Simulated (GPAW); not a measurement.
# Nd2O3: which magnetic order is lowest

Wanted: the moments of Nd2O3 and the energy of each order that was tried.

Program: GPAW 26.7.0. Level of theory: PBE with U = 6 eV on Nd f; plane waves with GPAW's PAW setups, scalar-relativistic. Results are calculated unless marked as measured.

## 1. Starting point

It takes space group P-3m1 (No. 164, trigonal). The conventional cell has a = 3.847 Å, b = 3.847 Å, c = 6.020 Å, α = 90.00°, β = 90.00°, γ = 120.00°. Nearest to Nd lie 7 O at 2.31 to 2.68 Å. Nearest to O lie 4 Nd at 2.31 to 2.39 Å. Nearest to O lie 6 Nd at 2.68 Å. Farther neighbours and most contacts between anions are not listed.

Coordinates:

```cif
data_structure
_symmetry_space_group_name_H-M 'P-3m1'
_symmetry_Int_Tables_number 164
_cell_length_a 3.8472
_cell_length_b 3.8472
_cell_length_c 6.0204
_cell_angle_alpha 90.000
_cell_angle_beta 90.000
_cell_angle_gamma 120.000
_cell_volume 77.17
loop_
_atom_site_label
_atom_site_type_symbol
_atom_site_symmetry_multiplicity
_atom_site_Wyckoff_symbol
_atom_site_fract_x
_atom_site_fract_y
_atom_site_fract_z
_atom_site_occupancy
Nd1 Nd 2 d 0.66667 0.33333 0.75214 1
O1 O 2 d 0.66667 0.33333 0.35484 1
O2 O 1 a 0.00000 0.00000 0.00000 1
```

The cell comes from a database of computed structures and need not be the stable phase.

## 2. Order 1, typed as ferro ++

Parallel moments need no larger cell; this start tests for a ferromagnetic state only. A Hubbard U of customary size acts on the open shell; it was not fitted to this crystal.

order1.py

```python
import json
import numpy as np
from ase import Atoms
from ase.parallel import paropen, parprint
from gpaw import GPAW

atoms = Atoms(['Nd', 'Nd', 'O', 'O', 'O'],
    cell=[[3.84716233, 0.0, 0.0],
         [-1.92358116, 3.33174031, 0.0],
         [0.0, 0.0, 6.02041543]],
    scaled_positions=[[0.66666667, 0.33333333, 0.75213994],
         [0.33333333, 0.66666667, 0.24786006],
         [0.66666667, 0.33333333, 0.35483716],
         [0.33333333, 0.66666667, 0.64516284],
         [0.0, 0.0, 0.0]],
    pbc=True,
    magmoms=[3.0, 3.0, 0.0, 0.0, 0.0])
atoms.calc = GPAW(mode={'name': 'pw', 'ecut': 700},
    xc='PBE',
    kpts={'size': (8, 8, 6), 'gamma': True},
    occupations={'name': 'fermi-dirac', 'width': 0.1},
    convergence={'density': 1e-05, 'energy': 1e-05},
    maxiter=200,
    setups={'Nd': ':f,6.0'},
    symmetry={'tolerance': 1e-4},
    txt='order1.txt')
e = atoms.get_potential_energy(force_consistent=True)
res = {'free_energy': e, 'energy_sigma0': atoms.get_potential_energy(), 'fermi_energy': atoms.calc.get_fermi_level()}
res['moments'] = atoms.get_magnetic_moments().tolist()
res['total'] = atoms.get_magnetic_moment()
parprint('site moments (muB):', np.round(res['moments'], 3))
parprint(f"total moment: {res['total']:.3f} muB")
parprint(f'free energy: {e:.6f} eV')
atoms.calc.write('order1.gpw')
with paropen('results.json', 'w') as f:
    json.dump(res, f)
```

Command:

```
$ OMP_NUM_THREADS=1 mpirun -n 4 gpaw python order1.py > order1.log
```

Numbers of over 12 decimals in the logs are rounded to 6 here.

The program printed:

```text
site moments (muB): [ 2.934  2.934 -0.023 -0.023 -0.023]
total moment: 6.000 muB
free energy: -41.637601 eV

--- order1.txt ---
Input parameters:
  mode=PW(ecut=700),
  convergence={'density': 1e-05, 'energy': 1e-05},
  kpts=MonkhorstPack(size=(8, 8, 6), gamma=True),
  maxiter=200,
  occupations=Occupations(name='fermi-dirac', width=0.1),
  setups={'Nd': ':f,6.0'},
  symmetry=Symmetry(tolerance=0.0001),
  xc=XC(name='PBE')

Diagonalizing LCAO Hamiltonian
Converting LCAO to pw mode

         O   Nd

         Nd  O

       O

Atoms  # Å, Bohr magnetons
|   | symbol |         x |        y |        z |    initial magnetic moments |
|---|--------|-----------|----------|----------|-----------------------------|
| 0 |     Nd |  1.923581 | 1.110580 | 4.528195 | ( 0.0000,  0.0000,  3.0000) |
| 1 |     Nd | -0.000000 | 2.221160 | 1.492221 | ( 0.0000,  0.0000,  3.0000) |
| 2 |      O |  1.923581 | 1.110580 | 2.136267 | ( 0.0000,  0.0000,  0.0000) |
| 3 |      O | -0.000000 | 2.221160 | 3.884148 | ( 0.0000,  0.0000,  0.0000) |
| 4 |      O |  0.000000 | 0.000000 | 0.000000 | ( 0.0000,  0.0000,  0.0000) |

Unit cell  # Å
| periodic |         x |        y |        z |  lengths |     angles |
|----------|-----------|----------|----------|----------|------------|
|      yes |  3.847162 | 0.000000 | 0.000000 | 3.847162 |  90.000000 |
|      yes | -1.923581 | 3.331740 | 0.000000 | 3.847162 |  90.000000 |
|      yes |  0.000000 | 0.000000 | 6.020415 | 6.020415 | 120.000000 |

Number of symmetries: 12

BZ-sampling:
  Number of BZ points: 384
  Number of IBZ points: 50

  Monkhorst-Pack size: [8, 8, 6]
  Monkhorst-Pack shift: [0.0625, 0.0625, 0.083333]

K-points  # in reciprocal-cell coordinates
|     |                                coordinates |     weight |
|-----|--------------------------------------------|------------|
|   0 | (  0.00000000,   0.00000000,   0.00000000) | 0.00260417 |
|   1 | (  0.00000000,   0.00000000,   0.16666667) | 0.00520833 |
|   2 | (  0.00000000,   0.00000000,   0.33333333) | 0.00520833 |
|   3 | (  0.00000000,   0.00000000,   0.50000000) | 0.00260417 |
|   4 | (  0.12500000,   0.00000000,  -0.33333333) | 0.01562500 |
|   5 | (  0.12500000,   0.00000000,  -0.16666667) | 0.01562500 |
|   6 | (  0.12500000,   0.00000000,   0.00000000) | 0.01562500 |
|   7 | (  0.12500000,   0.00000000,   0.16666667) | 0.01562500 |
|   8 | (  0.12500000,   0.00000000,   0.33333333) | 0.01562500 |
|   9 | (  0.12500000,   0.00000000,   0.50000000) | 0.01562500 |
| ... |                                            |            |
|  49 | (  0.50000000,   0.50000000,   0.50000000) | 0.00781250 |

Plane wave coefficients: 3272
Cutoff: 700.0 eV

Spin-components: 2 (collinear spins)
Bands:           36
Projectors:      31
Spin-degeneracy: 1
Datatype:        complex128

Parallelization:
  kpt:    4
  domain: 1
  band:   1

Density:
  Valence electrons: 46.0
  Components: 2
  Grid points: [24 24 40]
  Charge: 0.0  # |e|

Potential:
  Grid points: [24 24 40]

species:
  Nd:
    name:    Neodymium
    Z:       60.0
    valence: 14
    core:    46
    charge:  0.0  # [|e|]
    Hubbard: {U: 6.0,  # eV
              l: 3,
              scale: True}
    compensation charges:
      type: gauss
      rc: 0.35  # [Å]
      lmax: 2
    cutoffs:
      filter: 1.17  # [Å]
      core: 2.04  # [Å]
    projectors
    | kind |    occ | energy [eV] | rcut [Å] |
    |------|--------|-------------|----------|
    |   5s |  2.000 |     -40.464 |    1.164 |
    |   6s |  2.000 |      -3.502 |    1.164 |
    |   5p |  6.000 |     -22.090 |    1.164 |
    |   6p |  0.000 |      -1.232 |    1.164 |
    |   5d |  0.000 |      -1.918 |    1.164 |
    |   4f |  4.000 |      -1.747 |    1.164 |
    |    d |        |      25.294 |    1.164 |
    |    f |        |      25.464 |    1.164 |

    Using partial waves for Nd as LCAO basis

  O:
    name:    Oxygen
    Z:       8.0
    valence: 6
    core:    2
    charge:  0.0  # [|e|]
    compensation charges:
      type: gauss
      rc: 0.21  # [Å]
      lmax: 2
    cutoffs:
      filter: 1.17  # [Å]
      core: 0.83  # [Å]
    projectors
    | kind |    occ | energy [eV] | rcut [Å] |
    |------|--------|-------------|----------|
    |   2s |  2.000 |     -23.961 |    0.688 |
    |   2p |  4.000 |      -9.029 |    0.598 |
    |    s |        |       3.251 |    0.688 |
    |    p |        |      18.182 |    0.598 |
    |    d |        |       0.000 |    0.619 |

    Using partial waves for O as LCAO basis

Reference energy: -529884.345956  # eV

eigensolver:
  PPCG
  Converge bands: occupied
  niter=2

density mixing:
  MSR1-Mixer
  Pratt-step length: 0.05
  Maximum mixing coefficient: 0.75
  Old densities: 10
  SVD Regularization: 0.005
  Good broyden scale: 1.0
  Trust region scale: 1.0
  Backstep threshold: 4.0
  History deletion threshold: 6.0
  Fourier metric: weight=20.0, sigma=0.015

occupation numbers:
  Fermi-Dirac:
    width: 0.1000  # eV

poisson solver:
  ecut: 5600.0  # eV

xc functional:
  name: PBE with 2 nearest neighbor stencil

convergence criteria:
- Maximum integral of absolute [dens]ity change: 1e-05 electrons / valence electron
- Maximum [total energy] change in last 3 cyles: 1e-05 eV / valence electron
- Maximum integral of absolute [eigenst]ate change: 4e-08 eV^2 / valence electron
maximum number of iterations: 200

SCF iterations
|iter     |      energy | eigst |  dens |  magmom |
|---------|-------------|-------|-------|---------|
|iter:   1|       0s |  -53.646151 | +0.70 |       |  +6.0087|
|iter:   2|       4s |  -39.168559 | -0.34 | -0.43 |  +5.7633|
|iter:   3|       9s |  -32.601865 | -0.14 | -0.74 |  +5.7287|
|iter:   4|      13s |  -32.339806 | -0.34 | -1.05 |  +5.8057|
|iter:   5|      18s |  -34.198550 | -1.02 | -1.18 |  +5.8567|
|iter:   6|      22s |  -38.678131 | -1.18 | -1.25 |  +5.8952|
|iter:   7|      27s |  -41.196727 | -1.10 | -1.48 |  +5.9389|
|iter:   8|      31s |  -41.214023 | -1.75 | -1.91 |  +5.9489|
|iter:   9|      36s |  -41.336384 | -2.77 | -2.10 |  +5.9492|
|iter:  10|      40s |  -41.456893 | -3.12 | -2.22 |  +5.9544|
[... 18 iterations left out ...]
|iter:  29|     125s |  -41.637417 | -3.72 | -3.24 |  +6.0000|
|iter:  30|     129s |  -41.637314 | -5.00 | -4.06 |  +5.9999|
|iter:  31|     134s |  -41.637452c| -4.09 | -3.76 |  +5.9999|
|iter:  32|     138s |  -41.637583c| -5.04 | -4.03 |  +6.0000|
|iter:  33|     143s |  -41.637587c| -6.02 | -4.68 |  +6.0000|
|iter:  34|     147s |  -41.637592c| -6.54 | -4.75 |  +6.0000|
|iter:  35|     152s |  -41.637597c| -6.63 | -5.19c|  +6.0000|
|iter:  36|     156s |  -41.637600c| -6.46 | -5.47c|  +6.0000|
|iter:  37|     160s |  -41.637601c| -6.74 | -5.68c|  +6.0000|
|iter:  38|     164s |  -41.637601c| -7.60c| -5.94c|  +6.0000|

Converged in 38 steps
Energy contributions relative to reference atoms: (reference = -529884.345956)

Energy contributions:
  Kinetic:         -71.858812
  Coulomb:          50.079760
  Zero:              5.242093
  External:          0.000000
  Xc:              -25.100641
  Entropy:          -0.000000
  Spinorbit:         0.000000
  ----------------------------
  Free energy:     -41.637601
  Extrapolated:    -41.637601

dipole moment: (-5.406418, -9.364191, -16.920983)  # |e|*Ang

Total magnetic moment: (0.000000, 0.000000, 6.000000)

Local magnetic moments
|        x |        y |         z |
|----------|----------|-----------|
| 0.000000 | 0.000000 |  2.933865 |  # Nd   0
| 0.000000 | 0.000000 |  2.933865 |  # Nd   1
| 0.000000 | 0.000000 | -0.022937 |  # O    2
| 0.000000 | 0.000000 | -0.022937 |  # O    3
| 0.000000 | 0.000000 | -0.022705 |  # O    4

Fermi level: 9.892
Eigenvalues  # (at kpt = [0.000, 0.000, 0.000])
| band index |      eig [eV] | occ [0-1] |      eig [eV] | occ [0-1] |
|------------|---------------|-----------|---------------|-----------|
|          0 |       -27.590 |     1.000 |       -26.224 |     1.000 |
|        ... |               |           |               |           |
|         15 |         5.395 |     1.000 |         5.613 |     1.000 |
|         16 |         5.508 |     1.000 |         6.099 |     1.000 |
|         17 |         5.906 |     1.000 |         7.551 |     1.000 |
|         18 |         5.906 |     1.000 |         7.551 |     1.000 |
|         19 |         5.941 |     1.000 |         7.868 |     1.000 |
|         20 |         6.227 |     1.000 |        12.642 |     0.000 |
|         21 |         6.228 |     1.000 |        13.080 |     0.000 |
|         22 |         6.315 |     1.000 |        13.175 |     0.000 |
|         23 |         8.006 |     1.000 |        13.175 |     0.000 |
|         24 |         8.006 |     1.000 |        14.011 |     0.000 |
|         25 |         8.274 |     1.000 |        14.117 |     0.000 |
|         26 |        12.223 |     0.000 |        14.117 |     0.000 |
|         27 |        12.223 |     0.000 |        14.169 |     0.000 |
|         28 |        12.300 |     0.000 |        14.247 |     0.000 |
|         29 |        12.314 |     0.000 |        14.264 |     0.000 |
|         30 |        12.390 |     0.000 |        14.329 |     0.000 |
|        ... |               |           |               |           |
|         35 |        12.858 |     0.000 |        15.910 |     0.000 |

Gap: 3.348 eV
Transition (v -> c):
  (s=0, k=0, n=25, [0.00, 0.00, 0.00]) -> (s=0, k=46, n=26, [0.50, 0.50, 0.00])
Direct/indirect transitions are different
Direct gap: 3.924 eV
Transition at: (s=0, k=32, n=25, [0.38, 0.38, 0.00])
```

Run time: 2.9 min. Hardware: 4 MPI ranks of Arm Neoverse V2, shared host; peak memory 1.2 GiB.

Spin moment in the augmentation sphere by atom:

```csv
atom,spin moment in the augmentation sphere (μB)
Nd1,2.93
Nd2,2.93
O3,-0.02
O4,-0.02
O5,-0.02
```

Numbers from this step:

| Quantity | Value |
| --- | --- |
| magnetization | 6 μB |
| final state | ferromagnetic |

After 38 cycles the largest moment stands at 2.93 μB.

## 3. Run 2 (antiferro +-)

Another pattern of signs weighs the neighbour shells otherwise.

order2.py is the script of step 2 with these lines changed:

```diff
@@ -16,3 +16,3 @@
     pbc=True,
-    magmoms=[3.0, 3.0, 0.0, 0.0, 0.0])
+    magmoms=[3.0, -3.0, 0.0, 0.0, 0.0])
 atoms.calc = GPAW(mode={'name': 'pw', 'ecut': 700},
@@ -25,3 +25,3 @@
     symmetry={'tolerance': 1e-4},
-    txt='order1.txt')
+    txt='order2.txt')
 e = atoms.get_potential_energy(force_consistent=True)
@@ -33,3 +33,3 @@
 parprint(f'free energy: {e:.6f} eV')
-atoms.calc.write('order1.gpw')
+atoms.calc.write('order2.gpw')
 with paropen('results.json', 'w') as f:
```

Command:

```
$ OMP_NUM_THREADS=1 mpirun -n 4 gpaw python order2.py > order2.log
```

The program printed:

```text
site moments (muB): [ 2.933 -2.933  0.015 -0.015 -0.   ]
total moment: 0.000 muB
free energy: -41.638353 eV

--- order2.txt ---
Input parameters:
  mode=PW(ecut=700),
  convergence={'density': 1e-05, 'energy': 1e-05},
  kpts=MonkhorstPack(size=(8, 8, 6), gamma=True),
  maxiter=200,
  occupations=Occupations(name='fermi-dirac', width=0.1),
  setups={'Nd': ':f,6.0'},
  symmetry=Symmetry(tolerance=0.0001),
  xc=XC(name='PBE')

Diagonalizing LCAO Hamiltonian
Converting LCAO to pw mode

         O   Nd

         Nd  O

       O

Atoms  # Å, Bohr magnetons
|   | symbol |         x |        y |        z |    initial magnetic moments |
|---|--------|-----------|----------|----------|-----------------------------|
| 0 |     Nd |  1.923581 | 1.110580 | 4.528195 | ( 0.0000,  0.0000,  3.0000) |
| 1 |     Nd | -0.000000 | 2.221160 | 1.492221 | ( 0.0000,  0.0000, -3.0000) |
| 2 |      O |  1.923581 | 1.110580 | 2.136267 | ( 0.0000,  0.0000,  0.0000) |
| 3 |      O | -0.000000 | 2.221160 | 3.884148 | ( 0.0000,  0.0000,  0.0000) |
| 4 |      O |  0.000000 | 0.000000 | 0.000000 | ( 0.0000,  0.0000,  0.0000) |

Unit cell  # Å
| periodic |         x |        y |        z |  lengths |     angles |
|----------|-----------|----------|----------|----------|------------|
|      yes |  3.847162 | 0.000000 | 0.000000 | 3.847162 |  90.000000 |
|      yes | -1.923581 | 3.331740 | 0.000000 | 3.847162 |  90.000000 |
|      yes |  0.000000 | 0.000000 | 6.020415 | 6.020415 | 120.000000 |

Number of symmetries: 6

BZ-sampling:
  Number of BZ points: 384
  Number of IBZ points: 50

  Monkhorst-Pack size: [8, 8, 6]
  Monkhorst-Pack shift: [0.0625, 0.0625, 0.083333]

Plane wave coefficients: 3272
Cutoff: 700.0 eV

Spin-components: 2 (collinear spins)
Bands:           32
Projectors:      31
Spin-degeneracy: 1
Datatype:        complex128

Parallelization:
  kpt:    4
  domain: 1
  band:   1

Density:
  Valence electrons: 46.0
  Components: 2
  Grid points: [24 24 40]
  Charge: 0.0  # |e|

Potential:
  Grid points: [24 24 40]

[... setups left out ...]
Reference energy: -529884.345956  # eV

eigensolver:
  PPCG
  Converge bands: occupied
  niter=2

density mixing:
  MSR1-Mixer
  Pratt-step length: 0.05
  Maximum mixing coefficient: 0.75
  Old densities: 10
  SVD Regularization: 0.005
  Good broyden scale: 1.0
  Trust region scale: 1.0
  Backstep threshold: 4.0
  History deletion threshold: 6.0
  Fourier metric: weight=20.0, sigma=0.015

occupation numbers:
  Fermi-Dirac:
    width: 0.1000  # eV

poisson solver:
  ecut: 5600.0  # eV

xc functional:
  name: PBE with 2 nearest neighbor stencil

convergence criteria:
- Maximum integral of absolute [dens]ity change: 1e-05 electrons / valence electron
- Maximum [total energy] change in last 3 cyles: 1e-05 eV / valence electron
- Maximum integral of absolute [eigenst]ate change: 4e-08 eV^2 / valence electron
maximum number of iterations: 200

SCF iterations
|iter     |      energy | eigst |  dens |  magmom |
|---------|-------------|-------|-------|---------|
|iter:   1|       0s |  -53.659107 | +0.74 |       |  +0.0000|
|iter:   2|       4s |  -39.155691 | -0.25 | -0.43 |  +0.0000|
|iter:   3|       8s |  -32.749989 | -0.04 | -0.76 |  +0.0000|
|iter:   4|      12s |  -32.508917 | -0.30 | -1.04 |  -0.0000|
|iter:   5|      16s |  -35.416103 | -0.94 | -1.18 |  +0.0000|
|iter:   6|      20s |  -39.800547 | -1.14 | -1.25 |  +0.0000|
|iter:   7|      23s |  -41.332367 | -1.63 | -1.57 |  +0.0000|
|iter:   8|      27s |  -41.509311 | -2.80 | -1.96 |  +0.0000|
|iter:   9|      31s |  -41.573655 | -2.91 | -2.15 |  -0.0000|
|iter:  10|      35s |  -41.578377 | -3.32 | -2.33 |  -0.0000|
[... 14 iterations left out ...]
|iter:  25|      94s |  -41.636632 | -3.77 | -3.90 |  -0.0000|
|iter:  26|      98s |  -41.637509 | -4.04 | -4.01 |  -0.0000|
|iter:  27|     102s |  -41.638124 | -3.88 | -3.93 |  +0.0000|
|iter:  28|     106s |  -41.638339 | -4.55 | -4.04 |  -0.0000|
|iter:  29|     110s |  -41.638319c| -5.09 | -4.56 |  -0.0000|
|iter:  30|     113s |  -41.638346c| -5.10 | -4.20 |  -0.0000|
|iter:  31|     117s |  -41.638352c| -5.58 | -5.05c|  -0.0000|
|iter:  32|     121s |  -41.638353c| -6.51 | -5.05c|  -0.0000|
|iter:  33|     125s |  -41.638353c| -6.95 | -5.06c|  +0.0000|
|iter:  34|     129s |  -41.638353c| -7.70c| -5.36c|  +0.0000|

Converged in 34 steps
Energy contributions relative to reference atoms: (reference = -529884.345956)

Energy contributions:
  Kinetic:         -71.887490
  Coulomb:          50.103653
  Zero:              5.242105
  External:          0.000000
  Xc:              -25.096622
  Entropy:          -0.000000
  Spinorbit:         0.000000
  ----------------------------
  Free energy:     -41.638353
  Extrapolated:    -41.638353

dipole moment: (-5.406429, -9.364210, -16.921017)  # |e|*Ang

Total magnetic moment: (0.000000, 0.000000, 0.000000)

Local magnetic moments
|        x |        y |         z |
|----------|----------|-----------|
| 0.000000 | 0.000000 |  2.932935 |  # Nd   0
| 0.000000 | 0.000000 | -2.932935 |  # Nd   1
| 0.000000 | 0.000000 |  0.014740 |  # O    2
| 0.000000 | 0.000000 | -0.014740 |  # O    3
| 0.000000 | 0.000000 | -0.000000 |  # O    4

Fermi level: 9.907
Eigenvalues  # (at kpt = [0.000, 0.000, 0.000])
| band index |      eig [eV] | occ [0-1] |      eig [eV] | occ [0-1] |
|------------|---------------|-----------|---------------|-----------|
|          0 |       -27.531 |     1.000 |       -27.531 |     1.000 |
|        ... |               |           |               |           |
|         15 |         5.512 |     1.000 |         5.512 |     1.000 |
|         16 |         5.650 |     1.000 |         5.650 |     1.000 |
|         17 |         6.056 |     1.000 |         6.056 |     1.000 |
|         18 |         6.057 |     1.000 |         6.057 |     1.000 |
|         19 |         6.265 |     1.000 |         6.265 |     1.000 |
|         20 |         7.791 |     1.000 |         7.791 |     1.000 |
|         21 |         7.792 |     1.000 |         7.792 |     1.000 |
|         22 |         8.075 |     1.000 |         8.075 |     1.000 |
|         23 |        12.304 |     0.000 |        12.304 |     0.000 |
|         24 |        12.304 |     0.000 |        12.304 |     0.000 |
|         25 |        12.306 |     0.000 |        12.306 |     0.000 |
|         26 |        12.527 |     0.000 |        12.527 |     0.000 |
|         27 |        12.695 |     0.000 |        12.695 |     0.000 |
|         28 |        12.956 |     0.000 |        12.956 |     0.000 |
|         29 |        12.956 |     0.000 |        12.956 |     0.000 |
|         30 |        13.392 |     0.000 |        13.392 |     0.000 |
|         31 |        14.109 |     0.000 |        14.109 |     0.000 |

Gap: 3.745 eV
Transition (v -> c):
  (s=0, k=0, n=22, [0.00, 0.00, 0.00]) -> (s=1, k=46, n=23, [0.50, 0.50, 0.00])
Direct/indirect transitions are different
Direct gap: 4.193 eV
Transition at: (s=1, k=32, n=22, [0.38, 0.38, 0.00])
```

Run time: 2.4 min. Hardware: 4 MPI ranks; peak memory 1.1 GiB; 9.4 min of CPU time.

Spin moment in the augmentation sphere by atom:

```
atom  spin moment in the augmentation sphere (μB)
 Nd1                                         2.93
 Nd2                                        -2.93
  O3                                         0.01
  O4                                        -0.01
  O5                                         0.00
```

This step gave:

| Item | Value |
| --- | --- |
| magnetization | 0 μB |
| final state | antiferromagnetic |

It lies 0.376 meV a seeded atom under the first start, and its largest moment is 2.93 μB against 2.93 μB.

(Continued in part 2 of 2.)

[Logs and program files are shortened in this print: banners, set-up blocks, solver, clock and traceback lines can be left out without a mark of their own.]

[Logs are printed without paths, hosts, clocks, repeated set-up lines and the standing remarks that a program may print on its own settings, such as how far it seeks lower states.]

[Hosts, paths, dates, database ids (printed as entryN), source tags and the programs' standing remarks are cut or masked in the printed files.]

[Where a cell is said to come from a database of computed structures, the database is the Materials Project.]
